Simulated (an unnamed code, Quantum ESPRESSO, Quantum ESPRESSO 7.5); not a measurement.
# The work function of Os(0001), 6 layers, level by level

How much energy does it take to lift an electron out of Os(0001), 6 layers, and how far do the settings matter?

Calculated with Quantum ESPRESSO 7.5; plane-wave DFT, PBE, GBRV ultrasoft pseudopotentials (geometry and cross-check by the unnamed code with PAW datasets; geometry under PBE).

The experiments to compare with:

For Os (polycrystalline sample, no single face), “Anisotropic work function of elemental crystals” (2019, arxiv:1902.07811) quotes earlier work: work function, loosely compared (polycrystalline sample, no single face) 4.84 eV.

Most raw output is cut from this account.

## (1) The structure

The cell holds 6 atoms: 6 Os. Cell: a = 2.740 Å, b = 2.740 Å, c = 26.816 Å, α = 90.0°, β = 90.0°, γ = 60.0°. It derives from Os. Vacuum lies along c.

## (2) Relaxation with the unnamed code

The geometry comes first, from a plane-wave PAW code, so that the later runs on this slab share one structure.

Contents of input.yaml:

```yaml
crystal:
  lattice:
    - [2.74, 0.0, 0.0]
    - [1.37, 2.3729096064, 0.0]
    - [0.0, 0.0, 26.81615]
  atoms:
    - { symbol: Os, position: [0.6666666667, 0.6666666667, 0.2983276869] }
    - { symbol: Os, position: [0.0, 0.0, 0.3789966121] }
    - { symbol: Os, position: [0.6666666667, 0.6666666667, 0.4596655374] }
    - { symbol: Os, position: [0.0, 0.0, 0.5403344626] }
    - { symbol: Os, position: [0.6666666667, 0.6666666667, 0.6210033879] }
    - { symbol: Os, position: [0.0, 0.0, 0.7016723131] }
kpoints:
  mp_grid: { grid: [12, 12, 1] }
hamiltonian:
  xc: pbe
scf:
  occupations: { method: fermi_dirac, width: 0.1 }
  convergence: { dr2_threshold: 1.0e-08 }
efield:
  axis: 3
  dipole_correction: true
  ramp_position: 0.97
  ramp_width: 0.04
relax:
  f_tol: 0.01
  constraints: [{ sites: [2, 3] }]
output:
  write_potential: true
  write_density: true
  volumetric_format: npy
```

On the command line:

```console
$ dft run input.yaml --threads 4 --pin off --max-ram 8192MiB --backend cpu --events-out ev --progress --plain --runs-dir out
```

Wall time 13 s (4 threads of Intel Xeon Platinum 8488C (Sapphire Rapids), shared host); peak memory 0.64 GiB; 50 s of CPU time.

Relaxation path:

```csv
step,energy less that of the first step (eV),largest force component (eV/Å)
1,0.0000,0.9245
2,0.0844,1.6071
3,-0.0565,0.1452
4,-0.0577,0.0066
```

Relaxation step 2 was tried and not accepted.

The atoms that moved most (Å):

| atom | dx | dy | dz | length |
| --- | --- | --- | --- | --- |
| Os6 | 0.000 | 0.000 | -0.046 | 0.046 |
| Os1 | 0.000 | 0.000 | 0.046 | 0.046 |
| Os5 | 0.000 | 0.000 | 0.019 | 0.019 |
| Os2 | 0.000 | 0.000 | -0.019 | 0.019 |

Final coordinates:

```xyz
6
Lattice="2.7400 0.0000 0.0000 1.3700 2.3729 0.0000 0.0000 0.0000 26.8162" Properties=species:S:1:pos:R:3
Os    2.7400    1.5819    8.0461
Os    0.0000    0.0000   10.1442
Os    2.7400    1.5819   12.3265
Os    0.0000    0.0000   14.4897
Os    2.7400    1.5819   16.6720
Os    0.0000    0.0000   18.7700
```

The relaxation lowers the energy by 10 meV an atom. Held were the atoms numbered 3 and 4; the forces quoted are those on the free ones.

This step gave:

```
free energy                     : -68304.9457 eV
energy at zero smearing         : -68304.8704 eV
smearing term TS                : 0.1507 eV
Fermi energy                    : 9.828 eV
symmetry operations             : 6
work function of the upper face : 5.321 eV
work function of the lower face : 5.321 eV
dipole along the normal         : -2.07e-6 e·Å
```

## (3) Self-consistent run

One self-consistent run gives the Fermi level and the density from which pp.x builds the potential.

Level of this step: plane-wave DFT, PBE, GBRV ultrasoft pseudopotentials (Quantum ESPRESSO 7.5).

Contents of scf.in:

```
&control
  prefix = 'scf'
  outdir = './out'
  pseudo_dir = './pseudo'
  calculation = 'scf'
  tprnfor = .true.
/
&system
  ibrav = 0
  nat = 6
  ntyp = 1
  ecutwfc = 40
  ecutrho = 200
  occupations = 'smearing'
  smearing = 'mv'
  degauss = 0.02
/
&electrons
  conv_thr = 1e-07
  mixing_beta = 0.4
  electron_maxstep = 120
  mixing_mode = 'local-TF'
/
ATOMIC_SPECIES
  Os  190.2300  os_pbe_v1.2.uspp.F.UPF
CELL_PARAMETERS angstrom
  2.74000000001769 0.00000000000000 0.00000000000000
  1.37000000000884 2.37290960638468 0.00000000000000
  0.00000000000000 0.00000000000000 26.81615000000000
ATOMIC_POSITIONS crystal
  Os  0.666666666667 0.666666666667 0.300047949197
  Os  -0.000000000000 0.000000000000 0.378286811617
  Os  0.666666666667 0.666666666667 0.459665537400
  Os  0.000000000000 0.000000000000 0.540334462600
  Os  0.666666666667 0.666666666667 0.621713237434
  Os  -0.000000000000 -0.000000000000 0.699951963902
K_POINTS automatic
  12 12 1 0 0 0
```

On the command line:

```console
$ OMP_NUM_THREADS=1 mpirun -n 4 pw.x -nk 4 -in scf.in > scf.out
```

Numbers from this step:

* free energy: -16208.4598 eV
* Fermi energy: 10.01 eV

The run needed 14 iterations to bring the estimated error under 1e-07 Ry; the largest force on any atom, held or free, is 0.65 eV/Å.

## (4) Electrostatic potential

The vacuum level is read from the electrostatic potential (plot_num = 11), averaged over planes.

Contents of pot.in:

```
&inputpp
  prefix = 'scf'
  outdir = './out'
  filplot = 'pot.dat'
  plot_num = 11
/
```

On the command line:

```console
$ OMP_NUM_THREADS=1 mpirun -n 4 pp.x -in pot.in > pot.out
```

This step gave:

```
work function of the upper face                                       : 5.326 eV
slope of the potential above                                          : 4.10e-4 eV/Å
upper vacuum line continued to the top atoms, over the Fermi level    : 5.324 eV
work function of the lower face                                       : 5.327 eV
slope of the potential below                                          : -8.70e-5 eV/Å
lower vacuum line continued to the bottom atoms, over the Fermi level : 5.327 eV
```

The potential energy, planar mean oscillates, so the rows of the table below give means over windows of 1.12 Å about each position, cut where the curve ends. Its maxima inside the range that stand out by 2 % of the span (Å: eV): 8.0: -10.6, 9.1: -3.62, 10.2: -11.3, 11.3: -2.87, 12.3: -11.1, 13.4: -2.99, 14.5: -11.1, 15.5: -2.87, 16.6: -11.3, 17.8: -3.63, 18.8: -10.6. Its minima: 7.6: -13.7, 8.5: -14.1, 9.7: -14.6, 10.5: -14.4, 12.0: -14.2, 12.7: -14.4, 14.1: -14.4, 14.9: -14.3, 16.3: -14.4, 17.1: -14.6, 18.3: -14.1, 19.2: -13.7.

Electrostatic potential energy of an electron; zero at the Fermi level. Potential energy, planar mean against z; means over each step:

```csv
z (Å),"potential energy, planar mean (eV)"
0.56,5.33
1.68,5.33
2.80,5.33
3.92,5.32
5.04,5.28
6.16,4.47
7.28,-6.07
8.40,-10.9
9.52,-9.52
10.64,-10.2
11.76,-9.54
12.88,-9.70
14.00,-10.2
15.12,-9.08
16.24,-10.7
17.36,-9.13
18.48,-11.4
19.60,-5.19
20.72,4.59
21.84,5.29
22.96,5.32
24.08,5.33
25.20,5.33
26.32,5.33
```

Electrostatic potential energy in the ca plane at fractional y = 0.000, with atoms of Os within 0.2 Å of it. With pseudopotentials it is smooth inside the atoms' cores, unlike the true potential.

Values in eV, 5 rows by 16 columns, each cell a mean:
```
 -3 -13 -21 -17  -3  -4 -23 -23  -3  -3 -22 -22  -2   5   5   5
-16  -5 -19  -5 -15  -7 -15 -10 -10 -12 -10 -15   2   5   5   5
-25  -4  -5  -2 -23  -9  -4  -3 -15 -19  -3  -3   4   5   5   5
-10  -8 -30 -10  -9  -5 -24 -18  -6  -8 -17 -25   1   5   5   5
 -1 -16  -7 -18  -1  -4 -16 -20  -2  -2 -20 -15  -4   5   5   5
```
Columns run along c (16.0 Å, from fractional 0.29 to 0.89 of the cell; values clipped at the 3rd and 97th percentile), rows up along a (2.7 Å). Atoms in or near the plane, at fractional coordinates: Os at (0.38, 0.00), Os at (0.54, 0.00), Os at (0.70, 0.00).

The vacuum is flat to 0.4 meV/Å, so its level is well defined. Inside the slab the curve depends on the local part of the pseudopotentials; only the vacuum level has a meaning of its own.

## (5) Macroscopic average

A running mean over one period damps the atomic wiggles and leaves the mean of this pseudopotential's potential.

Contents of avg.in:

```
1
pot.dat
1.0
496
3
4.0879122446
```

On the command line:

```console
$ OMP_NUM_THREADS=1 average.x < avg.in > avg.out
```

Read from the output:

- average.x's running mean inside the slab, on the run's own zero: 0.1492 eV
- mean potential by an exact Fourier window inside the slab, on the run's own zero: 0.1480 eV

The potential energy (planar mean) oscillates, so the rows of the table below give means over windows of 1.08 Å about each position, cut where the curve ends. Its maxima inside the range that stand out by 2 % of the span (Å: eV): 8.1: -10.6, 9.1: -3.66, 10.1: -11.3, 11.2: -2.78, 12.3: -11.1, 13.4: -2.99, 14.5: -11.1, 15.6: -2.78, 16.7: -11.2, 17.7: -3.56, 18.8: -10.6. Its minima: 7.6: -13.8, 8.4: -14.1, 9.7: -14.6, 10.5: -14.5, 11.9: -14.3, 12.8: -14.4, 14.1: -14.3, 14.9: -14.3, 16.3: -14.5, 17.1: -14.6, 18.3: -14.1, 19.2: -13.8.

Electrostatic potential energy of an electron; zero at the Fermi level; window 2.1632 Å. The potential energy by z; means over each step:

```csv
z (Å),planar mean (eV),running mean (eV)
0.54,5.33,5.33
1.62,5.33,5.33
2.70,5.33,5.33
3.78,5.33,5.32
4.86,5.30,5.24
5.94,4.85,3.95
7.02,-2.14,-3.01
8.10,-12.5,-9.20
9.18,-7.73,-10.2
10.26,-12.9,-10.0
11.34,-6.76,-9.79
12.42,-12.8,-9.85
13.50,-6.98,-9.89
14.58,-12.8,-9.83
15.66,-6.70,-9.81
16.74,-13.1,-10.1
17.82,-7.70,-10.2
18.90,-12.2,-8.62
19.98,0.528,-1.53
21.06,5.03,4.46
22.14,5.31,5.27
23.22,5.33,5.32
24.30,5.33,5.33
25.38,5.33,5.33
26.46,5.33,5.33
```

Where the running mean is not flat inside, average.x's window, rounded to the grid, doesn't match the spacings there.

## (6) Density by pp.x

plot_num = 0 writes the valence density.

Contents of rho.in:

```
&inputpp
  prefix = 'scf'
  outdir = './out'
  filplot = 'rho.dat'
  plot_num = 0
/
```

On the command line:

```console
$ OMP_NUM_THREADS=1 mpirun -n 4 pp.x -in rho.in > rho.out
```

Read from the output:

* electrons by integration: 96.00 e

The valence density, planar mean oscillates, so the rows of the table below give means over windows of 1 Å about each position, cut where the curve ends. Its maxima inside the range that stand out by 2 % of the span (Å: e/Å³): 7.8: 1.85, 8.3: 1.85, 9.9: 1.85, 10.4: 1.84, 12.1: 1.84, 12.5: 1.85, 14.3: 1.85, 14.7: 1.84, 16.4: 1.84, 16.9: 1.85, 18.5: 1.85, 19.0: 1.85. Its minima: 8.0: 1.75, 9.1: 0.462, 10.2: 1.76, 11.3: 0.408, 12.3: 1.76, 13.4: 0.413, 14.5: 1.76, 15.5: 0.408, 16.6: 1.76, 17.8: 0.462, 18.8: 1.75.

Mean over planes. The valence density, planar mean by z; means over each step:

z (Å), valence density, planar mean (e/Å³) and a bar:
```
        4       0.00 
        5       0.00 
        6       0.02 
        7       0.31 ######
        8       1.69 ##############################
        9       0.67 ############
       10       1.63 #############################
       11       0.71 #############
       12       1.42 #########################
       13       0.96 #################
       14       1.21 ######################
       15       1.18 #####################
       16       0.95 #################
       17       1.43 #########################
       18       0.85 ###############
       19       1.53 ###########################
       20       0.18 ###
       21       0.01 
       22       0.00 
       23       0.00
```

Valence density in the ca plane at fractional y = 0.000, with atoms of Os within 0.2 Å of it. It is the smooth field of the valence electrons, not physical close to the nuclei.

Ten even steps from '0' (-2.1 e/Å³) to '9' (6.2 e/Å³), each cell a mean:
```
23333798833223233889733233334979632222222222
33333477433333333577433333333576322222222222
33333333333333333333333333333333322222222222
44332333323344332333223344332333222222222222
44333333323344332333323344333333222222222222
33333355333333333455333333333455322222222222
33333699733333333799633333334899532222222222
22234933943222234923933222235907732222222222
```
Columns run along c (16.0 Å, from fractional 0.29 to 0.89 of the cell), rows up along a (2.7 Å). Atoms in or near the plane, at fractional coordinates: Os at (0.38, 0.00), Os at (0.54, 0.00), Os at (0.70, 0.00).

The density integrates to 96.000 electrons, as the 96 of the input ask.

## (7) Projections on atomic orbitals

Projections on atomic orbitals tell which layers and orbitals hold the states near the zero of energy.

Contents of pdos.in:

```
&projwfc
  prefix = 'scf'
  outdir = './out'
  filpdos = 'pdos'
  Emin = 2.011
  Emax = 14.011
  DeltaE = 0.1
  ngauss = 0
  degauss = 0.01
/
```

On the command line:

```console
$ OMP_NUM_THREADS=1 mpirun -n 4 projwfc.x -in pdos.in > pdos.out
```

Numbers from this step:

```
spilling of the projection : 0.0014
```

Projected DOS an atom over height of the atomic layer and energy from the Fermi level. Columns are the atomic layers from the bottom up.

Ten even steps from '0' (0.12 states/eV) to '9' (2.23 states/eV), each cell a mean:
```
644446
422224
432234
422224
412214
423324
523325
534435
966669
966669
445544
456654
122221
454454
345543
344443
233332
353353
244442
144441
133331
001100
```
Columns: height of the atomic layer (Å) from 8.05 to 18.8; rows upwards: energy from the Fermi level (eV) from -8.00 to 1.40.

The atomic orbitals miss 0.1 % of the occupied states; for empty states the projections can miss much more.

## (8) Self-consistent run: open boundaries by the effective screening medium

The effective screening medium with bc1 puts vacuum on both sides and removes the images along the normal. The slab must sit about z = 0, symmetry is kept, and the .esm1 file holds the planar potential.

Contents of esm.in:

```
&control
  prefix = 'esm'
  outdir = './out'
  pseudo_dir = './pseudo'
  calculation = 'scf'
  tprnfor = .true.
/
&system
  ibrav = 0
  nat = 6
  ntyp = 1
  ecutwfc = 40
  ecutrho = 200
  occupations = 'smearing'
  smearing = 'mv'
  degauss = 0.02
  assume_isolated = 'esm'
  esm_bc = 'bc1'
/
&electrons
  conv_thr = 1e-07
  mixing_beta = 0.4
  electron_maxstep = 120
  mixing_mode = 'local-TF'
/
ATOMIC_SPECIES
  Os  190.2300  os_pbe_v1.2.uspp.F.UPF
CELL_PARAMETERS angstrom
  2.74000000001769 0.00000000000000 0.00000000000000
  1.37000000000884 2.37290960638468 0.00000000000000
  0.00000000000000 0.00000000000000 26.81615000000000
ATOMIC_POSITIONS crystal
  Os  0.666666666667 0.666666666667 -0.199952007352
  Os  -0.000000000000 0.000000000000 -0.121713144932
  Os  0.666666666667 0.666666666667 -0.040334419149
  Os  0.000000000000 0.000000000000 0.040334506051
  Os  0.666666666667 0.666666666667 0.121713280885
  Os  -0.000000000000 -0.000000000000 0.199952007352
K_POINTS automatic
  12 12 1 0 0 0
```

On the command line:

```console
$ OMP_NUM_THREADS=1 mpirun -n 4 pw.x -nk 4 -in esm.in > esm.out
```

Read from the output:

```
Fermi energy                                                   : -5.328 eV
vacuum line at the lower end of the cell, over the Fermi level : 5.330 eV
vacuum line at the upper end of the cell, over the Fermi level : 5.327 eV
```

The potential energy, planar mean oscillates, so the rows of the table below give means over windows of 0.5 Å about each position, cut where the curve ends. Its maxima inside the range that stand out by 2 % of the span (Å: eV): -5.36: -10.6, -4.36: -3.62, -3.24: -11.2, -2.12: -2.87, -1.12: -11.1, 0.00: -2.99, 1.12: -11.1, 2.12: -2.87, 3.24: -11.3, 4.36: -3.62, 5.36: -10.6. Its minima: -5.81: -13.7, -4.92: -14.1, -3.69: -14.6, -2.91: -14.4, -1.45: -14.2, -0.67: -14.4, 0.67: -14.4, 1.45: -14.3, 2.91: -14.4, 3.69: -14.6, 4.92: -14.1, 5.81: -13.7.

Electrostatic potential energy of an electron; zero at the Fermi level. Table of potential energy, planar mean by z; means over each step:

z (Å), potential energy, planar mean (eV) and a bar from the least value:
```
    -13.0        5.3 ##############################
    -12.5        5.3 ##############################
    -12.0        5.3 ##############################
    -11.5        5.3 ##############################
    -11.0        5.3 ##############################
    -10.5        5.3 ##############################
    -10.0        5.3 ##############################
     -9.5        5.3 ##############################
     -9.0        5.3 ##############################
     -8.5        5.3 ##############################
     -8.0        5.2 ##############################
     -7.5        5.0 #############################
     -7.0        4.1 ############################
     -6.5        0.8 #######################
     -6.0       -9.3 ######
     -5.5      -11.8 ##
     -5.0      -12.9 
     -4.5       -6.1 ###########
     -4.0       -8.5 #######
     -3.5      -13.0 
     -3.0      -13.1 
     -2.5       -7.7 #########
     -2.0       -4.9 #############
     -1.5      -13.0 
     -1.0      -12.1 ##
     -0.5      -11.2 ###
      0.0       -4.0 ###############
      0.5      -11.2 ###
      1.0      -12.1 ##
      1.5      -13.0 
      2.0       -4.9 #############
      2.5       -7.7 #########
      3.0      -13.1 
      3.5      -13.0 
      4.0       -8.5 #######
      4.5       -6.1 ###########
      5.0      -12.9 
      5.5      -11.8 ##
      6.0       -9.3 ######
      6.5        0.8 #######################
      7.0        4.1 ############################
      7.5        5.0 #############################
      8.0        5.2 ##############################
      8.5        5.3 ##############################
      9.0        5.3 ##############################
      9.5        5.3 ##############################
     10.0        5.3 ##############################
     10.5        5.3 ##############################
     11.0        5.3 ##############################
     11.5        5.3 ##############################
     12.0        5.3 ##############################
     12.5        5.3 ##############################
     13.0        5.3 ##############################
```

The vacuum levels are read from the outermost 0.7 Å of the cell on either side.

The run needed 18 iterations to bring the estimated error under 1e-07 Ry; the largest force on any atom, held or free, is 0.65 eV/Å.

The upper level is 5.327 eV against 5.326 eV from the periodic run.

## (9) Self-consistent run: vdW-DF-cx, GBRV ultrasoft

Next, another level on the same atoms.

Level of this step: plane-wave DFT, vdW-DF-cx, GBRV ultrasoft pseudopotentials made under PBE (Quantum ESPRESSO 7.5). input_dft overrides the functional of the files.

Contents of gbrv-vdw-df-cx.in:

```
&control
  prefix = 'gbrv-vdw-df-cx'
  outdir = './out'
  pseudo_dir = './pseudo'
  calculation = 'scf'
  tprnfor = .true.
/
&system
  ibrav = 0
  nat = 6
  ntyp = 1
  ecutwfc = 40
  ecutrho = 200
  input_dft = 'vdw-df-cx'
  occupations = 'smearing'
  smearing = 'mv'
  degauss = 0.02
/
&electrons
  conv_thr = 1e-07
  mixing_beta = 0.4
  electron_maxstep = 120
  mixing_mode = 'local-TF'
/
ATOMIC_SPECIES
  Os  190.2300  os_pbe_v1.2.uspp.F.UPF
CELL_PARAMETERS angstrom
  2.74000000001769 0.00000000000000 0.00000000000000
  1.37000000000884 2.37290960638468 0.00000000000000
  0.00000000000000 0.00000000000000 26.81615000000000
ATOMIC_POSITIONS crystal
  Os  0.666666666667 0.666666666667 0.300047949197
  Os  -0.000000000000 0.000000000000 0.378286811617
  Os  0.666666666667 0.666666666667 0.459665537400
  Os  0.000000000000 0.000000000000 0.540334462600
  Os  0.666666666667 0.666666666667 0.621713237434
  Os  -0.000000000000 -0.000000000000 0.699951963902
K_POINTS automatic
  12 12 1 0 0 0
```

On the command line:

```console
$ OMP_NUM_THREADS=1 mpirun -n 4 pw.x -nk 4 -in gbrv-vdw-df-cx.in > gbrv-vdw-df-cx.out
```

This step gave:

```
free energy  : -16202.2999 eV
Fermi energy : 9.852 eV
```

## (10) SCF with pw.x: PBEsol, GBRV ultrasoft

Level of this step: plane-wave DFT, PBEsol, GBRV ultrasoft pseudopotentials (Quantum ESPRESSO 7.5).

gbrv-pbesol.in, as its differences from the input of step 9:

```diff
@@ -1,3 +1,3 @@
 &control
-  prefix = 'gbrv-vdw-df-cx'
+  prefix = 'gbrv-pbesol'
   outdir = './out'
@@ -13,3 +13,2 @@
   ecutrho = 200
-  input_dft = 'vdw-df-cx'
   occupations = 'smearing'
@@ -25,3 +24,3 @@
 ATOMIC_SPECIES
-  Os  190.2300  os_pbe_v1.2.uspp.F.UPF
+  Os  190.2300  os_pbesol_v1.2.uspp.F.UPF
 CELL_PARAMETERS angstrom
```

On the command line:

```console
$ OMP_NUM_THREADS=1 mpirun -n 4 pw.x -nk 4 -in gbrv-pbesol.in > gbrv-pbesol.out
```

Numbers from this step:

- free energy: -16207.3765 eV
- Fermi energy: 9.858 eV

## (11) Electrostatic potential

Contents of gbrv-pbesol.pot.in:

```
&inputpp
  prefix = 'gbrv-pbesol'
  outdir = './out'
  filplot = 'gbrv-pbesol.pot.dat'
  plot_num = 11
/
```

On the command line:

```console
$ OMP_NUM_THREADS=1 mpirun -n 4 pp.x -in gbrv-pbesol.pot.in > gbrv-pbesol.pot.out
```

This step gave:

- work function of the upper face: 5.454 eV
- slope of the potential above: 3.68e-4 eV/Å
- upper vacuum line continued to the top atoms, over the Fermi level: 5.452 eV
- work function of the lower face: 5.454 eV
- slope of the potential below: -5.94e-5 eV/Å
- lower vacuum line continued to the bottom atoms, over the Fermi level: 5.454 eV

The upper face goes from 5.326 eV (PBE, GBRV) to 5.454 eV, a change of +0.127 eV.

(Part 1 of 2 ends here.)

[Logs are printed without paths, hosts, clocks, repeated set-up lines and the standing remarks that a program may print on its own settings, such as how far it seeks lower states.]

[Hosts, paths, dates, database ids (printed as entryN), source tags and the programs' standing remarks are cut or masked in the printed files.]

[Maps of the electrostatic potential energy from the unnamed code leave out the sawtooth potential of an applied field or a dipole correction, so their vacuum need not be flat; planar profiles and work functions include it.]
